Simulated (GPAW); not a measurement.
# Sr2NCl (R-3m): the N K absorption edge, part 2 of 2

What does one-electron theory with a core hole give for the N K edge of Sr2NCl (R-3m)?

GPAW 26.7.0; X-ray absorption from dipole matrix elements to empty bands, plane-wave PAW LDA.

So far. Step 2 (Ground state of the crystal): The mesh shows a gap of 1.82 eV, so the hole is first treated in a charged cell, without the excited electron. Step 3 (Spectrum without a core hole, N atom 4): Main maxima below 24 eV (height): 3.1 eV (2.30), 6.8 eV (1.87), 11.2 eV (1.13) and 22.2 eV (0.87). A K edge sees empty p states on the absorber.

**5. Spectrum with FCH, N atom 4**

The holes are 6.7 Å apart. In GPAW the data set carries the hole's charge, so charge=0 means a charged cell and charge=-1 a neutral one. The excited electron is left out and a uniform background balances the charge. After the field has converged, empty bands are computed with the density fixed and the dipole matrix elements are summed.

File xas.py:

```python
import numpy as np
from ase import Atoms
from ase.parallel import parprint, paropen
from gpaw import GPAW, PW, FermiDirac, Mixer, MixerDif, setup_paths
from gpaw.test import gen
setup_paths.insert(0, '.')
gen('N', name='fch1s', xcname='LDA', corehole=(1, 0, 1), write_xml=True)
from gpaw.mpi import world
world.barrier()

atoms = Atoms('Sr6Cl3N3',
    cell=[[-5.8329, -3.36762639, 0],
     [5.8329, -3.36762639, 0],
     [1.9443, 1.12254213, 6.9659]],
    scaled_positions=[[0.7692, 0, 0.3076],
     [0.43586667, 0.33333333, 0.3076],
     [0.10253333, 0.66666667, 0.3076],
     [0.2308, 0, 0.6924],
     [0.89746667, 0.33333333, 0.6924],
     [0.56413333, 0.66666667, 0.6924],
     [0, 0, 0],
     [0.66666667, 0.33333333, 0],
     [0.33333333, 0.66666667, 0],
     [0.5, 0, 0.5],
     [0.16666667, 0.33333333, 0.5],
     [0.83333333, 0.66666667, 0.5]],
    pbc=True)
atoms.calc = calc = GPAW(legacy_gpaw=True, mode=PW(500, force_complex_dtype=True), xc='LDA', setups={9: 'fch1s'},
    kpts={'size': (3, 3, 2), 'gamma': True}, occupations=FermiDirac(0.02),
    charge=0, mixer=Mixer(0.1, 5, 50), maxiter=150,
    convergence={'density': 0.0001, 'eigenstates': 1e-6}, txt='scf.txt')
energy = atoms.get_potential_energy() + calc.get_reference_energy()
ef = calc.get_fermi_level()
out = dict(energy=energy, fermi=ef, forces=atoms.get_forces().tolist())
parprint(f'all-electron energy {energy:.4f} eV, Fermi level {ef:.4f} eV')
ev = np.array([[calc.get_eigenvalues(k, s) for k in range(len(calc.get_ibz_k_points()))] for s in range(calc.get_number_of_spins())])
out['homo'], out['lumo'], out['counts'] = ev[ev < ef].max(), ev[ev > ef].min(), sorted(set((ev < ef).sum((0, 2)).tolist()))
out['filled'] = (ev[:, 0] < ef).sum(1).tolist()

from ase.units import Ha
from gpaw.xas import dipole_matrix_elements
nb = int(calc.get_number_of_electrons() / 2) + 165
top, nb = nb, nb + 8 + nb // 12
nscf = calc.fixed_density(kpts={'size': (3, 3, 3), 'gamma': True}, nbands=nb,
    convergence={'bands': top, 'eigenstates': 1e-5}, maxiter=60, txt='nscf.txt')
cell = atoms.cell.array
ops = [cell.T @ U.T @ np.linalg.inv(cell.T) for U in nscf.wfs.kd.symmetry.op_scc]
filled = [48]  # bands filled in the ground state, by spin
E = np.arange(-6, 34, 0.1)
fwhm = np.interp(E, [4, 25], [0.9, 3.5])
Y, X, zero, highest = 0, 0, 1e9, 1e9
for spin in range(nscf.get_number_of_spins()):
    wfs = nscf.wfs
    A = dipole_matrix_elements(wfs.setups[9])
    eps = np.zeros((wfs.kd.nibzkpts, nb))
    d = np.zeros((3, A.shape[1], wfs.kd.nibzkpts, nb), complex)
    for kpt in wfs.kpt_u:
        if kpt.s == spin and 9 in kpt.P_ani:
            eps[kpt.k] = kpt.eps_n * Ha
            d[:, :, kpt.k] = (kpt.weight * wfs.nspins / 2) ** 0.5 * np.inner(A, kpt.P_ani[9])
    world.sum(eps)
    world.sum(d)
    T = np.einsum('amkn,bmkn->abkn', d, d.conj()).real
    T = sum(np.einsum('ai,ijkn,bj->abkn', R, T, R) for R in ops) / len(ops)
    empty = np.ones_like(eps, bool) & (np.arange(nb) >= filled[spin])
    zero, highest = min(zero, eps[empty].min()), min(highest, eps[:, top - 1].min())
    lines = [(eps, T, empty)] if spin == 0 else lines + [(eps, T, empty)]
for eps, T, empty in lines:
    f = np.einsum('aakn->akn', T).reshape(3, -1)
    x = eps.ravel() - zero
    w = np.interp(x, E, fwhm) / 2.35482
    g = np.exp(-0.5 * ((E[:, None] - x) / w) ** 2) / (w * (2 * np.pi) ** 0.5)
    Y = Y + (f * empty.ravel()) @ g.T
    X = X + (f * ~empty.ravel()) @ g.T
out.update(E=E.round(2).tolist(), xas=Y.tolist(), xes=X.tolist(), zero=zero, valid=highest - zero, nk=len(eps), nb=nb)
for i in range(0, len(E), 10):
    parprint(f'{E[i]:7.2f}', *(f'{v:10.3e}' for v in Y[:, i]))
import json
with paropen('out.json', 'w') as f:
    json.dump(out, f)
```

Command:

```console
> OMP_NUM_THREADS=1 mpirun -n 2 gpaw python xas.py
```

Numbers of over 12 decimals in the logs are rounded to 6 here.

Output:

```text
Input parameters:
  convergence: {density: 0.0001,
                eigenstates: 1e-06}
  kpts: {gamma: True,
         size: (3, 3, 2)}
  maxiter: 150
  mixer: {backend: pulay,
          beta: 0.1,
          method: separate,
          nmaxold: 5,
          weight: 50}
  mode: {ecut: 500.0,
         force_complex_dtype: True,
         name: pw}
  occupations: {fixmagmom: False,
                name: fermi-dirac,
                width: 0.02}
  setups: {9: fch1s}

Initialize ...

[... PAW data sets ...]

Reference energy: -559933.682364  # eV

Spin-paired calculation

[... convergence settings ...]
Symmetries present (total): 2
  [... symmetry matrices ...]

18 k-points: 3 x 3 x 2 Monkhorst-Pack grid + [0.000000,0.000000,1/4]
10 k-points in the irreducible part of the Brillouin zone
       k-points in crystal coordinates                weights
   0:     0.00000000    0.00000000    0.00000000          1/18
   1:     0.00000000    0.00000000    0.50000000          1/18
   2:     0.00000000    0.33333333    0.00000000          2/18
   3:     0.00000000    0.33333333    0.50000000          2/18
   4:     0.33333333   -0.33333333    0.00000000          2/18
   5:     0.33333333   -0.33333333    0.50000000          2/18
   6:     0.33333333    0.00000000    0.00000000          2/18
   7:     0.33333333    0.00000000    0.50000000          2/18
   8:     0.33333333    0.33333333    0.00000000          2/18
   9:     0.33333333    0.33333333    0.50000000          2/18

Wave functions: Plane wave expansion
  Cutoff energy: 500.000 eV
  Number of coefficients (min, max): 6935, 6962
  Pulay-stress correction: 0.000000 eV/Ang^3 (de/decut=0.000000)
  Using FFTW library
  Wavefunction extrapolation:
    Improved wavefunction reuse through dual PAW basis

Occupation numbers: Fermi-Dirac:
  width: 0.0200  # eV

Eigensolver
   Davidson(niter=2)

Densities:
  Coarse grid: 35*35*40 grid
  Fine grid: 70*70*80 grid
  Total Charge: 1.000000

Density mixing:
  Method: separate
  Backend: pulay
  Linear mixing parameter: 0.1
  old densities: 5
  Width of damping distribution: 1.1
  Damping of long wavelength oscillations: 50

[... Hamiltonian set-up ...]
Number of atoms: 12
Number of atomic orbitals: 54
Number of bands in calculation: 54
Number of valence electrons: 96
Bands to converge: occupied

... initialized

Initializing position-dependent things.

Density initialized from atomic densities
Creating initial wave functions:
  54 bands from LCAO basis set

                   Sr

             Sr       Sr

        Sr       NSr        Sr

                   Cl

             Cl       Cl

Atomic positions and initial magnetic moments

Positions:
   0 Sr    -3.888600   -2.245084    2.142711    ( 0.0000,  0.0000,  0.0000)
   1 Sr    -0.000000   -2.245084    2.142711    ( 0.0000,  0.0000,  0.0000)
   2 Sr     3.888600   -2.245084    2.142711    ( 0.0000,  0.0000,  0.0000)
   3 Sr    -0.000000   -0.000000    4.823189    ( 0.0000,  0.0000,  0.0000)
   4 Sr    -1.944300   -3.367626    4.823189    ( 0.0000,  0.0000,  0.0000)
   5 Sr     1.944300   -3.367626    4.823189    ( 0.0000,  0.0000,  0.0000)
   6 Cl     0.000000    0.000000    0.000000    ( 0.0000,  0.0000,  0.0000)
   7 Cl    -1.944300   -3.367626    0.000000    ( 0.0000,  0.0000,  0.0000)
   8 Cl     1.944300   -3.367626    0.000000    ( 0.0000,  0.0000,  0.0000)
   9 N     -1.944300   -1.122542    3.482950    ( 0.0000,  0.0000,  0.0000)
  10 N      1.944300   -1.122542    3.482950    ( 0.0000,  0.0000,  0.0000)
  11 N      0.000000   -4.490169    3.482950    ( 0.0000,  0.0000,  0.0000)

Unit cell:
           periodic     x           y           z      points  spacing
  1. axis:    yes   -5.832900   -3.367626    0.000000    35     0.1605
  2. axis:    yes    5.832900   -3.367626    0.000000    35     0.1667
  3. axis:    yes    1.944300    1.122542    6.965900    40     0.1741

  Lengths:   6.735253   6.735253   7.318754
  Angles:   81.177213 107.863943 120.000000

Effective grid spacing dv^(1/3) = 0.1774

iter:   1  -113.569534
iter:   2  -100.372088   -0.71  -0.93
iter:   3   -88.107489   -0.22  -1.04
iter:   4   -87.674986   -1.60  -1.29
iter:   5   -86.813289   -1.31  -1.37
iter:   6   -88.022780   -0.77  -1.54
iter:   7   -86.497021   -1.09  -1.46
iter:   8   -86.503529   -1.97  -1.99
iter:   9   -86.473015c  -2.34  -2.19
iter:  10   -86.475170c  -2.83  -2.67
iter:  11   -86.474871c  -4.06  -2.94
iter:  12   -86.474931c  -4.60  -3.00
iter:  13   -86.474744c  -4.75  -3.11
iter:  14   -86.474720c  -5.08  -3.30
iter:  15   -86.474698c  -4.73  -3.37
iter:  16   -86.474566c  -4.94  -3.42
iter:  17   -86.474566c  -6.16c -3.91
iter:  18   -86.474567c  -5.96  -3.99
iter:  19   -86.474561c  -6.70c -4.06c

Converged after 19 iterations.

Dipole moment: (-0.000000, 0.000000, -0.000000) |e|*Ang

Energy contributions relative to reference atoms: (reference = -559933.682364)

Kinetic:        +12.702742
Potential:      -19.536134
External:        +0.000000
XC:             -77.800410
Entropy (-ST):   -0.000000
Local:           -1.840759
SIC:             +0.000000
--------------------------
Free energy:    -86.474561
Extrapolated:   -86.474561

Showing only first 2 kpts
 Kpt  Band  Eigenvalues  Occupancy
  0    46      4.95219    2.00000
  0    47      5.22168    2.00000
  0    48      7.05104    0.00000
  0    49      8.62637    0.00000

  1    46      4.88409    2.00000
  1    47      5.21874    2.00000
  1    48      8.35472    0.00000
[...]
Fermi level: 6.60904

Gap: 1.829 eV
Transition (v -> c):
  (s=0, k=0, n=47, [0.00, 0.00, 0.00]) -> (s=0, k=0, n=48, [0.00, 0.00, 0.00])
No difference between direct/indirect transitions

Forces in eV/Ang:
  0 Sr   -0.16275   -0.09398   -0.15525
  1 Sr    0.16180   -0.09341   -0.16228
  2 Sr    0.00002    0.18686   -0.16202
  3 Sr    0.16275    0.09398    0.15525
  4 Sr   -0.00002   -0.18686    0.16202
  5 Sr   -0.16180    0.09341    0.16228
  6 Cl    0.00000    0.00000    0.00000
  7 Cl   -0.00750    0.01300   -0.00000
  8 Cl    0.00750   -0.01300    0.00000
  9 N     0.00000    0.00000    0.00000
 10 N    -0.00004   -0.00018    0.00004
 11 N     0.00004    0.00018   -0.00004
Scalar-relativistic atomic LDA calculation for N (Nitrogen, Z=7)
Core hole in 1s state (1s occupation: 1.0)
300 radial gridpoints.
|------------------------------------------------|
|------------------------------------------------|
[... the atom generator's iteration count ...]

Energy contributions:
-------------------------
Kinetic:      +38.530757
XC:            -4.452581
Potential:    -72.816894
-------------------------
Total:        -38.738717

state      eigenvalue         ekin         rmax
-----------------------------------------------
1s^1.0 :   -16.643762    23.347388        0.145
2s^2.0 :    -1.332146     3.154276        0.915
2p^3.0 :    -0.925852     2.958273        0.782
-----------------------------------------------
(units: Bohr and Hartree)

Generating PAW setup
Kinetic energy of the core from tauc = 23.362075
Cutoffs:
rc(s)=1.140
rc(p)=1.000
rc(d)=1.090
rc(vbar)=1.120
rc(comp)=1.090
rc(nct)=1.140

Kinetic energy of the core states: 23.347388
Charge: 1.0
Core electrons: 1.0
Valence electrons: 5.0
Pseudo-core charge: 0.003881
Shape function alpha=8.417
Pseudo-electron charge 4.904142
state    eigenvalue         norm
--------------------------------
2s(2) :    -1.332146     1.098259
*s    :    -0.332146
2p(3) :    -0.925852     0.901248
*p    :     0.074148
*d    :     0.000000
--------------------------------

Diagonalizing with gridspacing h=0.050

state   all-electron     PAW
-------------------------------
2s:      -1.332146    -1.333594
2p:      -0.925852    -0.929974
*d:                   -0.063788
*f:                   -0.013854
-------------------------------
all-electron energy -560020.1569 eV, Fermi level 6.6090 eV
[...]
31.00  8.495e-05  8.493e-05  6.724e-05
  32.00  8.217e-05  8.180e-05  7.375e-05
  33.00  7.651e-05  7.560e-05  7.579e-05
```

It took 5.5 min on 2 MPI ranks of Arm Neoverse V2, shared host; peak memory 0.63 GiB.

The N K spectrum, N atom 4, full core hole (charged cell) (energy from the lowest empty level; intensity scaled to a mean of 1 over the first 20 eV; polarised curves are means over the symmetry-equivalent atoms):

```csv
E (eV),isotropic,ε ⊥ c,ε ∥ c
-2.0,0.00,0.00,0.00
-1.5,0.00,0.00,0.00
-1.0,0.00,0.00,0.00
-0.5,0.00,0.00,0.00
0.0,0.04,0.03,0.06
0.5,0.19,0.15,0.27
1.0,0.52,0.42,0.70
1.5,0.94,0.71,1.39
2.0,1.72,1.41,2.34
2.5,2.68,2.51,3.02
3.0,2.42,2.47,2.32
3.5,1.32,1.40,1.15
4.0,1.18,1.33,0.86
4.5,1.34,1.40,1.24
5.0,1.59,1.54,1.71
5.5,1.69,1.75,1.57
6.0,1.67,1.83,1.37
6.5,1.55,1.65,1.35
7.0,1.19,1.19,1.21
7.5,0.77,0.73,0.85
8.0,0.60,0.62,0.55
8.5,0.70,0.76,0.56
9.0,0.87,0.94,0.71
9.5,1.00,1.10,0.81
10.0,1.08,1.23,0.78
10.5,1.09,1.27,0.74
11.0,1.04,1.17,0.79
11.5,0.95,0.96,0.93
12.0,0.87,0.78,1.04
12.5,0.80,0.67,1.07
13.0,0.75,0.61,1.02
13.5,0.71,0.59,0.95
14.0,0.66,0.57,0.86
14.5,0.62,0.56,0.75
15.0,0.60,0.56,0.67
15.5,0.60,0.59,0.63
16.0,0.64,0.64,0.64
16.5,0.69,0.69,0.67
17.0,0.72,0.74,0.70
17.5,0.74,0.76,0.70
18.0,0.74,0.76,0.69
18.5,0.73,0.76,0.67
19.0,0.73,0.77,0.66
19.5,0.75,0.80,0.67
20.0,0.80,0.84,0.70
20.5,0.85,0.89,0.77
21.0,0.89,0.92,0.84
21.5,0.91,0.91,0.91
22.0,0.90,0.87,0.96
22.5,0.86,0.80,0.96
23.0,0.80,0.74,0.93
23.5,0.75,0.69,0.87
24.0,0.70,0.65,0.80
24.5,0.66,0.62,0.72
25.0,0.63,0.61,0.66
25.5,0.61,0.60,0.62
26.0,0.60,0.61,0.59
26.5,0.61,0.62,0.59
27.0,0.62,0.63,0.59
27.5,0.63,0.65,0.59
28.0,0.65,0.67,0.59
28.5,0.65,0.69,0.58
29.0,0.65,0.70,0.56
29.5,0.65,0.71,0.54
```

Main maxima below 24 eV (height): 2.7 eV (2.79), 5.6 eV (1.69), 10.3 eV (1.10) and 21.5 eV (0.91). 

The hole costs E(hole) − E(ground) = 392.94 eV, and the lowest empty level of the hole cell on the spectrum's mesh lies at 7.05 eV, which puts the zero at 400.00 eV. One term is added: -7.76 eV, since the hole is spin-paired here and a spin-polarised one costs that much less in the free atom (computed apart). The photon energy is then 392.24 eV. The functional and the charged cell's background leave an error in such absolute values: in the free atom LDA prices this hole 3.5 eV below PBE (computed apart), and PBE is itself good to a few eV.

**6. With and without the hole**

Both curves are counted from their own zero, so only the shift of weight within the empty states shows.

```csv
E (eV),no hole,FCH
-2.0,0.00,0.00
-1.0,0.00,0.00
0.0,0.02,0.04
1.0,0.32,0.52
2.0,0.87,1.72
3.0,2.25,2.42
4.0,1.27,1.18
5.0,1.48,1.59
6.0,1.62,1.67
7.0,1.82,1.19
8.0,0.94,0.60
9.0,0.83,0.87
10.0,1.05,1.08
11.0,1.12,1.04
12.0,1.08,0.87
13.0,0.91,0.75
14.0,0.75,0.66
15.0,0.64,0.60
16.0,0.62,0.64
17.0,0.66,0.72
18.0,0.69,0.74
19.0,0.68,0.73
20.0,0.71,0.80
21.0,0.80,0.89
22.0,0.87,0.90
23.0,0.84,0.80
24.0,0.74,0.70
25.0,0.65,0.63
26.0,0.61,0.60
27.0,0.59,0.62
28.0,0.59,0.65
29.0,0.61,0.65
```

With each curve scaled to its own mean, the area from −2 to 6 eV with the hole is 8.2 against 7.0, and the centre of weight from −1 to 20 eV moves by -0.4 eV: the hole pulls the absorber's empty states down.

**7. What came out**

```json
{
  "absorber and edge": "N K, atom 4 of the ground-state input (counted from 1)",
  "surroundings": "6 Sr at 2.61 Å (octahedral, site symmetry -3m)",
  "highest intensity below 16 eV": "2.7 eV above the zero, height 2.79",
  "photon energy of the zero, with the added terms": "392.2 eV (raw 400.0 eV; LDA puts this hole about 4 eV below PBE, itself good to a few eV)"
}
```

What this shows: The N K edge of atom 4, with 6 Sr at 2.61 Å (octahedral, site symmetry -3m), has its highest intensity of the first 16 eV at 2.7 eV above the zero, near 395 eV in photon energy (LDA puts this hole about 4 eV below PBE, itself good to a few eV), 2.8 times the mean level of the first 20 eV (Gaussian full width 0.9 eV up to 4 eV, rising linearly to 3.5 eV at 25 eV). With each curve scaled to its own mean, the area from −2 to 6 eV with the hole is 8.2 against 7.0, and the centre of weight from −1 to 20 eV moves by -0.4 eV: the hole pulls the absorber's empty states down. At the N K edge of atom 4 polarisation matters most near 1.9 eV, where the curves differ by 0.9 on this scale. The mesh is coarse (0.37 Å⁻¹ between points), so small maxima may be mesh ripples. The structure is a published determination, not relaxed.

[Banner, clock and machine lines of the logs are left out without a mark of their own.]

[Logs are printed without paths, hosts, clocks, repeated set-up lines and the standing remarks that a program may print on its own settings, such as how far it seeks lower states.]

[Hosts, paths, dates, database ids (printed as entryN), source tags and the programs' standing remarks are cut or masked in the printed files.]

[Lists of maxima count a maximum above −3 eV only where it reaches 4 % of the highest in the window and stands out from its surroundings by 2 % of it (1.5 % where it reaches 55 %); shoulders and weaker maxima are passed over, and of the rest the first, up to two pre-edge ones and the few strongest are named.]
